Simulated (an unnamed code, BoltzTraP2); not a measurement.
# YbI2: band edges, effective masses and transport, part 2 of 3

How do electrons and holes move in YbI2? Find the band edges, their curvature and the transport coefficients against doping.

unnamed code; DFT PBEsol, scalar-relativistic, plane waves, PAW.

So far, gap on the ground-state mesh (eV): step 2 (a first look on a coarse mesh) 0.866; step 3 (relaxing cell and atoms, k-mesh 9×9×4, smearing width 0.02 eV) 0.706. The relaxed cell has a = 4.360, c = 7.111 Å (conventional setting).

### 5. Tighter thresholds

The runs that follow take small differences, which need a base closer to rest than an ordinary relaxation gives.

input.yaml

```yaml
crystal:
  lattice:
    - [4.3595227226, 0.0, 0.0]
    - [-2.1797613613, 3.7754574261, 0.0]
    - [0.0, 0.0, 7.1114929064]
  atoms:
    - { symbol: Yb, position: [0.0, 0.0, 0.0] }
    - { symbol: I, position: [0.3333333333, 0.6666666667, 0.74939678] }
    - { symbol: I, position: [0.6666666667, 0.3333333333, 0.25060322] }
kpoints:
  mp_grid: { grid: [9, 9, 4] }
hamiltonian:
  xc: pbesol
scf:
  occupations: { method: fixed }
output:
  forces: true
  stress: true
  eigenvalues: true
  write_density: true
  write_potential: true
  elf: true
  volumetric_format: npy
relax:
  adjacent_minimum: "off"
  f_tol: 0.001
  max_steps: 60
  cell: { stress_tol: 0.01 }
```

Run with:

```console
$ dft run input.yaml --threads 2 --pin off --max-ram 5120MiB --backend cpu --events-out ev --progress --plain --runs-dir out
```

Numbers of over 12 decimals in the logs are rounded to 6 here.

What it wrote:

```text
[...]
Crystal: 3 atoms, lattice volume = 117.049 Å³
Basis set: ecut = 420 eV, 2297 PW (Γ), exchange–correlation on 60×60×96 points (8 copies of the dense FFT grid, shifted against one another)
Bands: 35, of which v1, the nominal top of the filled ones, is band 29 counted from 1 (28 counted from 0)
Symmetry: 12 space group operations
[...]
k-points: 43 of 324
[...]
SCF iter   1: F=—  HF=-28545.598870 eV  |F-HF|=—  |Δ(HF+E_count)|=         —  Δρ=2.21e-3  dr2=8.46e-3  ethr=1.77e-3  ⟨swp⟩=5.1  Hψ=5302  notcnv=0  defer=154
[...]
SCF iter   9: F=-28545.589729 eV  HF=-28545.589729 eV  |F-HF|=4.79e-8  |Δ(HF+E_count)|=   1.46e-7  Δρ=3.76e-6  dr2=4.49e-8  ethr=1.72e-10  ⟨swp⟩=18.7  Hψ=14319  notcnv=0
SCF 1 converged in 9 iterations: F = -28545.589729 eV  dr2 = 4.49e-8
[...]
relax step   1: F+E_penalty+E_count = -28545.58972895 eV  Δ(F+E_penalty+E_count) = +0.000e0 eV  max|allowed force component| = 4.410e-4 eV/Å  Δτ_max = 0.0000 Å  P = -0.020 GPa  Ω = 117.049 Å³  (9 SCF iters, dr2 threshold 1.00e-7 eV, accepted)
Crystal: 3 atoms, lattice volume = 116.888 Å³
[...]
SCF iter   7: F=-28545.589777 eV  HF=-28545.589777 eV  |F-HF|=1.89e-10  |Δ(HF+E_count)|=   1.47e-9  Δρ=4.64e-7  dr2=2.68e-10  ethr=2.72e-12  ⟨swp⟩=13.5  Hψ=12351  notcnv=0
SCF 2 converged in 7 iterations: F = -28545.589777 eV  dr2 = 2.68e-10
relax step   2: F+E_penalty+E_count = -28545.58977741 eV  Δ(F+E_penalty+E_count) = -4.846e-5 eV  max|allowed force component| = 2.085e-3 eV/Å  Δτ_max = 0.0021 Å  P = -0.012 GPa  Ω = 116.888 Å³  energy of the carried Pulay correction = +3.512e-5 eV  (7 SCF iters, dr2 threshold 1.58e-9 eV, accepted)
Crystal: 3 atoms, lattice volume = 116.768 Å³
[...]
SCF iter   8: F=-28545.589795 eV  HF=-28545.589795 eV  |F-HF|=1.27e-10  |Δ(HF+E_count)|=  1.06e-10  Δρ=4.04e-7  dr2=2.72e-10  ethr=1.00e-12  ⟨swp⟩=11.4  Hψ=12860  notcnv=0
SCF 3 converged in 8 iterations: F = -28545.589795 eV  dr2 = 2.72e-10
relax step   3: F+E_penalty+E_count = -28545.58979537 eV  Δ(F+E_penalty+E_count) = -1.795e-5 eV  max|allowed force component| = 6.103e-3 eV/Å  Δτ_max = 0.0008 Å  P = +0.025 GPa  Ω = 116.768 Å³  energy of the carried Pulay correction = +6.139e-5 eV  (8 SCF iters, dr2 threshold 4.51e-10 eV, rejected (line search))
[...]
relax step   4: F+E_penalty+E_count = -28545.58979207 eV  Δ(F+E_penalty+E_count) = -1.466e-5 eV  max|allowed force component| = 1.685e-6 eV/Å  Δτ_max = 0.0001 Å  P = -0.000 GPa  Ω = 116.831 Å³  energy of the carried Pulay correction = +4.772e-5 eV  (12 SCF iters, accepted)
[...]
SCF iter   8: F=-28545.589738 eV  HF=-28545.589738 eV  |F-HF|=0.00e0  |Δ(HF+E_count)|=  5.09e-11  Δρ=2.16e-8  dr2=4.62e-13  ethr=1.00e-12  ⟨swp⟩=14.4  Hψ=11709  notcnv=0
SCF 5 converged in 8 iterations: F = -28545.589738 eV  dr2 = 4.62e-13
relax step   5: F+E_penalty+E_count = -28545.58973829 eV  Δ(F+E_penalty+E_count) = +5.378e-5 eV  max|allowed force component| = 4.883e-6 eV/Å  Δτ_max = 0.0000 Å  P = -0.000 GPa  Ω = 116.831 Å³  stress off target by 2.05e-3 GPa  SCF on the basis re-selected at this cell (its energy is not comparable with the rows above)  (8 SCF iters)
[...]
SCF converged after 8 iterations
Free energy (F): -28545.589738 eV
[...]
Internal energy: -28545.589738 eV  (E = F + TS)
E sigma→0 (E₀):  -28545.589738 eV
Fermi energy:    8.472382 eV
[...]
--- Stress (GPa, compression-positive) ---
        0.000327      -0.000000       0.000000
       -0.000000       0.000327       0.000000
        0.000000       0.000000      -0.002047
  P = ⅓ Tr σ = -0.0005 GPa (-0.005 kbar)
--- Band table (eV; the first three rows and the last of 43) ---
  k-point 0: bands = [... 25 lower, 8.3933, 8.4650, 8.4724, 8.4724, 9.7619, 10.5315, 10.6060, 10.6060, ... 2 higher]
  k-point 1: bands = [... 25 lower, 8.3933, 8.4413, 8.4676, 8.4676, 10.0748, 10.5712, 10.5712, 10.8064, ... 2 higher]
  k-point 2: bands = [... 25 lower, 8.3933, 8.4308, 8.4630, 8.4630, 10.1225, 10.5375, 10.5375, 11.2949, ... 2 higher]
  k-point 42: bands = [... 25 lower, 8.3586, 8.3785, 8.3785, 8.3853, 10.8667, 10.8667, 11.1302, 12.7022, ... 2 higher]
--- Relaxed structure (4 steps of the walk, 3 accepted, 1 SCFs on fresh bases) ---
[...]
cell:  # Å, volume = 116.8307 Å³
    - [4.356470, 0, -5.661906041479032e-19]
    - [-2.178235, 3.772814, 2.8309530207394843e-19]
    - [-9.236012107976588e-19, 0, 7.108153]
  atoms:
    - { symbol: Yb, position: [0, 0, 0] }
    - { symbol: I, position: [0.333333, 0.666667, 0.749096] }
    - { symbol: I, position: [0.666667, 0.333333, 0.250904] }
```

The job ended after 14 s (2 threads of Intel Xeon 6975P-C (Granite Rapids), shared host; peak memory 0.54 GiB; 28 s of CPU time).

Little changed from the start: no atom moved by 0.005 Å and no cell edge by 0.1 %.

This step gave:

```yaml
pressure: -4.64e-4 GPa
volume_per_atom: 38.94 Å³
gap_on_the_ground_state_mesh: 0.7029 eV
direct_gap_on_the_ground_state_mesh: 0.7473 eV
```

Electrostatic potential energy in the ac plane at fractional y = 0.333, with atoms of I within 0.2 Å of it. With pseudopotentials it is smooth inside the atoms' cores, unlike the true potential.

Values in eV, 22 rows by 14 columns, each cell a mean:
```
  6   5   4   4   6   8   9  10  10  11  11  10   9   8
  7   6   5   6   7   8   9  10  11  11  11  10  10   9
  8   7   6   6   7   9  10  11  11  11  11  11  10   9
  8   7   6   6   7   9  10  11  11  11  11  11  10  10
  8   6   5   5   7   9  10  11  11  12  12  11  11  10
  8   6   5   5   7   9  11  11  12  12  12  11  11  10
  9   7   6   7   8  10  11  12  12  12  12  12  11  10
 10   9   9   9  10  11  11  12  12  12  12  12  11  11
 11  11  10  11  11  11  12  12  12  12  12  12  12  12
 12  11  11  11  12  12  12  12  12  12  12  12  12  12
 12  12  12  12  12  12  12  12  11  11  11  12  12  12
 12  12  12  12  12  12  11  10  10   9   9  10  11  11
 12  12  12  12  12  11  10   7   4   2   3   6   9  11
 11  12  12  12  11  10   6  -2  -8 -10  -9  -5   4   9
 10  11  12  11  10   7  -1 -11  -7   0  -5 -11  -5   6
  9  11  11  11  10   5  -6  -9   6  12   9  -6  -9   3
  9  10  11  10   9   5  -7  -8   8  12  10  -4  -9   2
  9   9  10  10   9   6  -3 -11  -3   6   0 -10  -7   4
  8   8   8   8   8   7   3  -7 -11 -10 -11  -9   0   6
  7   7   6   6   7   8   7   4   0  -3  -2   3   7   8
  6   5   4   5   6   8   8   8   8   7   7   8   8   8
  6   4   3   4   5   7   9  10  10  10  10  10   9   8
```
Columns run along a (4.4 Å; values clipped at the 3rd and 97th percentile), rows up along c (7.1 Å). Atoms in or near the plane, at fractional coordinates: I at (0.67, 0.25).

Valence density in the ac plane at fractional y = 0.333, with atoms of I within 0.2 Å of it. It is the smooth field of the valence electrons, not physical close to the nuclei.

Ten steps, logarithmic in the rise over the least value, from '0' (0 e/Å³) to '9' (17 e/Å³), each cell a mean:
```
01111000000000
11111000000000
11111000000000
11221100000000
12221100000001
12221100000001
11111100000000
01111000000000
00000000000000
00000000000000
00000000000000
00000000111000
00000011222110
00000113343321
00000124677532
10000235899632
10001236899742
10001234787532
10000123454321
00000112232211
01110011111110
01110000000000
```
Columns run along a (4.4 Å), rows up along c (7.1 Å). Atoms in or near the plane, at fractional coordinates: I at (0.67, 0.25).

ELF in the ac plane at fractional y = 0.333, with atoms of I within 0.2 Å of it. It is the smooth field of the valence electrons, not physical close to the nuclei.

Ten even steps from '0' (0.01) to '9' (0.77), each cell a mean:
```
00100001111100
11111110000001
44544320000013
78888641000035
99999741000136
99999741000037
99999741000036
89998530000014
57775310000002
13432000000000
00000001343200
00000147999852
20001589999996
51004899888999
72016998656799
83026986333689
83026986342589
72015997534689
41003898767898
10001489888985
00000147888752
00100013565420
```
Columns run along a (4.4 Å), rows up along c (7.1 Å). Atoms in or near the plane, at fractional coordinates: I at (0.67, 0.25).

### 6. Bands over the whole zone

Transport needs the bands over the whole zone. They are solved at fixed density on 18×18×8 points, with empty bands.

input.yaml

```yaml
crystal:
  lattice:
    - [4.3564702381, 0.0, 0.0]
    - [-2.178235119, 3.772813897, 0.0]
    - [0.0, 0.0, 7.1081532266]
  atoms:
    - { symbol: Yb, position: [0.0, 0.0, 0.0] }
    - { symbol: I, position: [0.3333333333, 0.6666666667, 0.7490959468] }
    - { symbol: I, position: [0.6666666667, 0.3333333333, 0.2509040532] }
kpoints:
  mp_grid: { grid: [9, 9, 4] }
  band_path:
    path:
      - [[0.0, 0.0, 0.0], [0.5, 0.0, 0.0], [0.33333333, 0.33333333, 0.0], [0.0, 0.0, 0.0], [0.0, 0.0, 0.5], [0.5, 0.0, 0.5], [0.33333333, 0.33333333, 0.5], [0.0, 0.0, 0.5]]
      - [[0.5, 0.0, 0.5], [0.5, 0.0, 0.0]]
      - [[0.33333333, 0.33333333, 0.5], [0.33333333, 0.33333333, 0.0]]
    npoints: 8
hamiltonian:
  xc: pbesol
scf:
  occupations: { method: gaussian, width: 0.01 }
  n_extra_bands: 9
output:
  eigenvalues: true
  boltztrap: { nscf_kmesh: [18, 18, 8] }
checkpoint:
  read: start.run
  write: ck
  compress: false
  write_wavefunctions: false
  write_every: 100000
```

What it wrote:

```text
Warning: checkpoint.read: basis.xc_grid differs: saved 2, current 1 (points along each axis for each point of the dense box; where the key is left out runs that use forces, runs that use the stress, dielectric runs by a finite field, finite-displacement phonons, runs of phonons.displacement_patterns under a GGA or a meta-GGA, phonons by method: dfpt, dielectric runs by the response, runs on support functions, runs on [...]
[...]
Crystal: 3 atoms, lattice volume = 116.831 Å³
Basis set: ecut = 420 eV, 2297 PW (Γ)
Bands: 38, of which v1, the nominal top of the filled ones, is band 29 counted from 1 (28 counted from 0)
Symmetry: 12 space group operations
[...]
k-points: 43 of 324
[...]
SCF iter   3: F=-28545.589746 eV  HF=-28545.589746 eV  |F-HF|=1.14e-7  |Δ(HF+E_count)|=   2.87e-7  Δρ=8.18e-6  dr2=5.52e-8  ethr=1.72e-10  ⟨swp⟩=2.2  Hψ=5435  notcnv=0
SCF 1 converged in 3 iterations: F = -28545.589746 eV  dr2 = 5.52e-8
[...]
NSCF: frozen V_eff on 75 k-points
[...]
SCF converged after 3 iterations
Free energy (F): -28545.589746 eV
[...]
Internal energy: -28545.589746 eV  (E = F + TS)
E sigma→0 (E₀):  -28545.589746 eV
Fermi energy:    8.823898 eV
[...]
--- Band table (eV; the first three rows and the last of 43) ---
  k-point 0: bands = [... 25 lower, 8.3936, 8.4653, 8.4727, 8.4727, 9.7619, 10.5315, 10.6060, 10.6060, ... 5 higher]
  k-point 1: bands = [... 25 lower, 8.3936, 8.4416, 8.4679, 8.4679, 10.0748, 10.5712, 10.5712, 10.8064, ... 5 higher]
  k-point 2: bands = [... 25 lower, 8.3936, 8.4311, 8.4633, 8.4633, 10.1225, 10.5375, 10.5375, 11.2949, ... 5 higher]
  k-point 42: bands = [... 25 lower, 8.3589, 8.3788, 8.3788, 8.3856, 10.8667, 10.8667, 11.1302, 12.7022, ... 5 higher]
```

Elapsed: 12 s, on 2 threads; peak memory 0.79 GiB; 24 s of CPU time.

Numbers from this step:

```yaml
gap_on_the_ground_state_mesh: 0.7026 eV
direct_gap_on_the_ground_state_mesh: 0.7470 eV
```

The electronic bands at the labelled points (eV, zero at the Fermi level of the run; v1 is the highest filled band, c1 the lowest empty one):

| point | v4 | v3 | v2 | v1 | c1 | c2 | c3 | c4 |
| --- | --- | --- | --- | --- | --- | --- | --- | --- |
| Γ | -0.43 | -0.36 | -0.35 | -0.35 | 0.94 | 1.71 | 1.78 | 1.78 |
| halfway | -0.45 | -0.44 | -0.41 | -0.39 | 0.89 | 1.99 | 2.57 | 2.91 |
| M | -0.45 | -0.45 | -0.43 | -0.40 | 0.32 | 2.37 | 2.87 | 3.71 |
| halfway | -0.46 | -0.45 | -0.44 | -0.43 | 1.06 | 2.26 | 2.76 | 3.56 |
| K | -0.46 | -0.44 | -0.44 | -0.44 | 1.72 | 2.42 | 2.42 | 3.39 |
| halfway | -0.45 | -0.44 | -0.43 | -0.42 | 1.50 | 1.54 | 2.48 | 3.28 |
| Γ | -0.43 | -0.36 | -0.35 | -0.35 | 0.94 | 1.71 | 1.78 | 1.78 |
| halfway | -0.43 | -0.38 | -0.36 | -0.36 | 1.25 | 1.75 | 1.75 | 1.98 |
| A | -0.43 | -0.39 | -0.36 | -0.36 | 1.30 | 1.71 | 1.71 | 2.47 |
| halfway | -0.45 | -0.44 | -0.42 | -0.39 | 0.90 | 2.31 | 2.62 | 2.73 |
| L | -0.45 | -0.45 | -0.42 | -0.39 | 0.45 | 2.03 | 2.35 | 3.62 |
| halfway | -0.46 | -0.45 | -0.44 | -0.43 | 1.02 | 2.49 | 2.63 | 3.21 |
| H | -0.47 | -0.45 | -0.45 | -0.44 | 2.04 | 2.04 | 2.31 | 3.88 |
| halfway | -0.45 | -0.43 | -0.43 | -0.43 | 1.32 | 1.72 | 2.65 | 2.99 |
| A | -0.43 | -0.39 | -0.36 | -0.36 | 1.30 | 1.71 | 1.71 | 2.47 |
| jump to L | -0.45 | -0.45 | -0.42 | -0.39 | 0.45 | 2.03 | 2.35 | 3.62 |
| halfway | -0.45 | -0.45 | -0.43 | -0.39 | 0.38 | 1.99 | 2.99 | 3.67 |
| M | -0.45 | -0.45 | -0.43 | -0.40 | 0.32 | 2.37 | 2.87 | 3.71 |
| jump to H | -0.47 | -0.45 | -0.45 | -0.44 | 2.04 | 2.04 | 2.31 | 3.88 |
| halfway | -0.46 | -0.45 | -0.45 | -0.44 | 1.99 | 2.22 | 2.22 | 3.55 |
| K | -0.46 | -0.44 | -0.44 | -0.44 | 1.72 | 2.42 | 2.42 | 3.39 |

The path shows an indirect gap of 0.67 eV (valence top at Γ, conduction bottom at M). The least direct gap is 0.72 eV.

### 7. Curvature at the band edges

The curvature is taken from levels at small steps around each extremum, in 13 directions and at two step lengths.

input.yaml, the sections that differ from step 6:

```yaml
kpoints:
  mp_grid: { grid: [9, 9, 4] }
output:
  eigenvalues: true
  eigenstates:
    kpoints:
      - [0.0, -0.5, 0.0]
      - [0.00554683, -0.502773415, 0.0]
      - [0.0, -0.495196304, 0.0]
      - [0.0, -0.5, 0.009050382]
      - [0.003922201, -0.498564375, 0.0]
      - [0.003922201, -0.505357827, 0.0]
      - [0.003922201, -0.501961101, 0.006399586]
      - [0.003922201, -0.501961101, -0.006399586]
      [... 204 more points cut here ...]
# crystal, hamiltonian, scf, checkpoint: as in step 6
```

What it wrote:

```text
[...]
Crystal: 3 atoms, lattice volume = 116.831 Å³
Basis set: ecut = 420 eV, 2297 PW (Γ)
Bands: 38, of which v1, the nominal top of the filled ones, is band 29 counted from 1 (28 counted from 0)
Symmetry: 12 space group operations
[...]
k-points: 43 of 324
[...]
SCF iter   3: F=-28545.589746 eV  HF=-28545.589746 eV  |F-HF|=1.14e-7  |Δ(HF+E_count)|=   2.87e-7  Δρ=8.18e-6  dr2=5.52e-8  ethr=1.72e-10  ⟨swp⟩=2.2  Hψ=5435  notcnv=0
SCF 1 converged in 3 iterations: F = -28545.589746 eV  dr2 = 5.52e-8
[...]
SCF converged after 3 iterations
Free energy (F): -28545.589746 eV
[...]
Internal energy: -28545.589746 eV  (E = F + TS)
E sigma→0 (E₀):  -28545.589746 eV
Fermi energy:    8.823898 eV
[...]
--- Band table (eV; the first three rows and the last of 43) ---
  k-point 0: bands = [... 25 lower, 8.3936, 8.4653, 8.4727, 8.4727, 9.7619, 10.5315, 10.6060, 10.6060, ... 5 higher]
  k-point 1: bands = [... 25 lower, 8.3936, 8.4416, 8.4679, 8.4679, 10.0748, 10.5712, 10.5712, 10.8064, ... 5 higher]
  k-point 2: bands = [... 25 lower, 8.3936, 8.4311, 8.4633, 8.4633, 10.1225, 10.5375, 10.5375, 11.2949, ... 5 higher]
  k-point 42: bands = [... 25 lower, 8.3589, 8.3788, 8.3788, 8.3856, 10.8667, 10.8667, 11.1302, 12.7022, ... 5 higher]
```

Wall time 9.9 s (2 threads); peak memory 0.71 GiB; 19 s of CPU time.

Numbers from this step:

- gap: 0.6712 eV
- least direct gap at the extrema: 0.7154 eV

Principal masses from central differences at 0.008 and 0.03 1/Å; none where several bands meet, where no mass tensor could be fitted or where the gap at the point is too small for a parabola. Band extrema:

| band | point | k1 | k2 | k3 | valleys in the zone | degeneracy | E - E_VBM (eV) | direct gap there (eV) | m1 (m_e) | m2 (m_e) | m3 (m_e) | DOS mass of one valley (m_e) | conductivity mass (m_e) | non-parabolicity (1/eV) |
| --- | --- | --- | --- | --- | --- | --- | --- | --- | --- | --- | --- | --- | --- | --- |
| conduction | M | 0 | -0.5 | 0 | 3 | 1 | 0.6712 | 0.7154 | 0.223 | 1.01 | 2.74 | 0.85 | 0.513 | - |
| conduction | Γ | 0 | 0 | 0 | 1 | 1 | 1.289 | 1.289 | 0.224 | 0.224 | 0.299 | 0.247 | 0.245 | - |
| valence | Γ | 0 | 0 | 0 | 1 | 2 | 0 | 1.289 | - | - | - | - | - | - |
| valence | L | 0 | -0.5 | -0.5 | 3 | 1 | -0.0371 | 0.8372 | - | - | - | - | - | - |

Cartesian directions of the cell. Directional masses, by row:

| band | point | branch from the edge | offset from the edge (eV) | m along 100 (m_e) | m along 010 (m_e) | m along 001 (m_e) | m along 110 (m_e) | m along 101 (m_e) | m along 011 (m_e) | m along 111 (m_e) |
| --- | --- | --- | --- | --- | --- | --- | --- | --- | --- | --- |
| conduction | M | 1 | 0 | 0.223 | 1.03 | 2.58 | 0.366 | 0.41 | 1.25 | 0.492 |
| conduction | Γ | 1 | 0 | 0.224 | 0.224 | 0.299 | 0.224 | 0.256 | 0.256 | 0.245 |
| valence | Γ | 1 | 0 | 6.27 | 6.22 | 30.6 | 6.24 | 10.8 | 8.15 | 10 |
| valence | Γ | 2 | 0 | 2.19 | 2.19 | 30.6 | 2.19 | 4.06 | 4.57 | 3.04 |
| valence | Γ | 3 | 0.0073 | 6.52 | 6.5 | 4.02 | 6.51 | 4.89 | 4.94 | 5.25 |
| valence | L | 1 | 0 | 1.84 | - | 43.4 | 3.56 | 3.5 | 36.2 | 4.95 |
| valence | L | 2 | 0.034 | 20.2 | 16.7 | 41.3 | 18.1 | 27 | 16.6 | 17.5 |
| valence | L | 3 | 0.0573 | - | - | - | - | - | - | - |

Band alignment, in eV, zero at the valence-band maximum:

|  | energy (eV) |
| --- | --- |
| conduction M | 0.67 |
| conduction Γ | 1.29 |
| valence Γ | 0.00 |
| valence Γ | 0.00 |
| valence Γ | -0.01 |
| valence L | -0.04 |
| valence L | -0.07 |
| valence L | -0.09 |

The refined gap is 0.671 eV, 32 meV under the value on the ground-state mesh, which misses an extremum. Spin–orbit coupling is left out, and with these heavy atoms it can move the edges and change the masses.

(Continued in part 3 of 3.)

[Launcher and loader lines and one remark on files are left out of these logs.]

[Logs are printed without paths, hosts, clocks, repeated set-up lines and the standing remarks that a program may print on its own settings, such as how far it seeks lower states.]

[Hosts, paths, dates, database ids (printed as entryN), source tags and the programs' standing remarks are cut or masked in the printed files.]
